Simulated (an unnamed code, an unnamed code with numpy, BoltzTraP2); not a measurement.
## BeSe: |S| of holes against n = N_ionised, fitted and tested on a withheld row

The database entry behind the starting cell differs from later determinations by our own check (about 1.3 % short), so it need not match the best structure at ambient conditions.

System: BeSe, 1 Be and 1 Se in the cell, space group F-43m. Cell as run: a = 3.593, b = 3.593, c = 3.593 Å, angles 60.0, 60.0, 60.0°, 2 atoms. From the study “What limits the mobility in BeSe”.

Method: DFT LDA, scalar-relativistic, plane waves, PAW (unnamed code). Settings shared by all rows: cutoff 420 eV. The relaxation-time mobilities include in-scattering, computed again from the inputs after a first pass without it. The continuum model cannot tell whether a carrier traps itself on a few atoms, as holes do in many halides and oxides. Two models stand side by side: the polaron model dresses the carrier and counts polar modes alone, while the relaxation-time model keeps the bare mass and adds acoustic and impurity scattering, so their mobilities need not agree. Hellwarth's formula also reads low where kT is well under the phonon energy, by about 3kT/2ħω. These are closed-form models on parabolic, isotropic bands, good for trends.

Parabolic valleys; elastic rates added, polar scattering with in-scattering (Rode's ladder).

Computed values, one withheld:

```tsv
n = N_ionised (cm⁻³)	|S| of holes (μV/K)
1.000e15	1104
1.000e16	?
1.000e17	722
1.000e18	543
1.000e19	359
1.000e20	161
```

**Question.** What |S| of holes should the row at n = N_ionised = 1.000e16 cm⁻³ hold? Fit a suitable law to the other rows.

**Law.** For a non-degenerate semiconductor the Seebeck coefficient moves by (k/e) ln 10 = 198 μV/K for each decade of carriers, a straight line in log10 n. Only rows with |S| over 200 μV/K (a picked bound, near the onset of degeneracy) and past any maximum of |S| are used. In symbols, S = c0 + c1 log10 n, with |S| of holes in μV/K.

**Fit.** Least squares on 4 rows: the means are 17.25 for log10 n and 682 for the value; the sums about the means are Sxx = 8.75 and Sxy = -1629. So c1 = Sxy/Sxx = -186.17 and c0 = 682 − c1 × 17.25 = 3893.46.

```tsv
n = N_ionised (cm⁻³)	log10 n	computed	fit	computed − fit
1.000e15	15	1104	1100.9	3.1
1.000e17	17	722	728.6	-6.6
1.000e18	18	543	542.4	0.6
1.000e19	19	359	356.2	2.8
```

The slope is -186 μV/K a decade, 94 % of the non-degenerate 198.

**Prediction.** At n = N_ionised = 1.000e16 cm⁻³, log10 n = 16, so the law predicts 914.7 μV/K. The computed value is 909 μV/K, 5.7 below the prediction (0.6 % of it). The row lies between fitted rows, so this is an interpolation. The miss is 1.5 times the rms residual of the fit, 3.9.

Measured cost of this study's runs, whether or not they are used above (LDA, BeSe, 2 atoms), all on 2 threads of Arm Neoverse V2, shared host:

| program | run | k-mesh | cutoff | dense mesh | runs | wall time |
| --- | --- | --- | --- | --- | --- | --- |
| unnamed code | SCF | 6×6×6 | 420 eV | – | 1 | 0.5 s |
| unnamed code | cell relaxation | 10×10×10 | 420 eV | – | 2 | 2.5 to 4.1 s each |
| unnamed code | SCF, dense-mesh levels and bands, from a saved state | 10×10×10 | 420 eV | 22×22×22 | 1 | 6.5 s |
| unnamed code | SCF and states at listed k-points, from a saved state | 10×10×10 | 420 eV | – | 1 | 2.8 s |
| BoltzTraP2 | BoltzTraP2 interpolation and integration | – | – | 22×22×22 | 1 | 8.9 s |
| unnamed code | SCF and states at listed k-points | 8×8×8 | 420 eV | – | 4 | 1.1 to 2 s each |
| unnamed code | relaxation of atoms and states at listed k-points | 8×8×8 | 420 eV | – | 2 | 4.9 to 5 s each |
| unnamed code | SCF | 8×8×8 | 420 eV | – | 1 | 1.4 s |
| unnamed code | DFPT phonons | 10×10×10 | 420 eV | – | 1 | 33 s |

[Launcher and loader lines and one remark on files are left out of these logs.]

[Logs are printed without paths, hosts, clocks, repeated set-up lines and the standing remarks that a program may print on its own settings, such as how far it seeks lower states.]

[Hosts, paths, dates, database ids (printed as entryN), source tags and the programs' standing remarks are cut or masked in the printed files.]
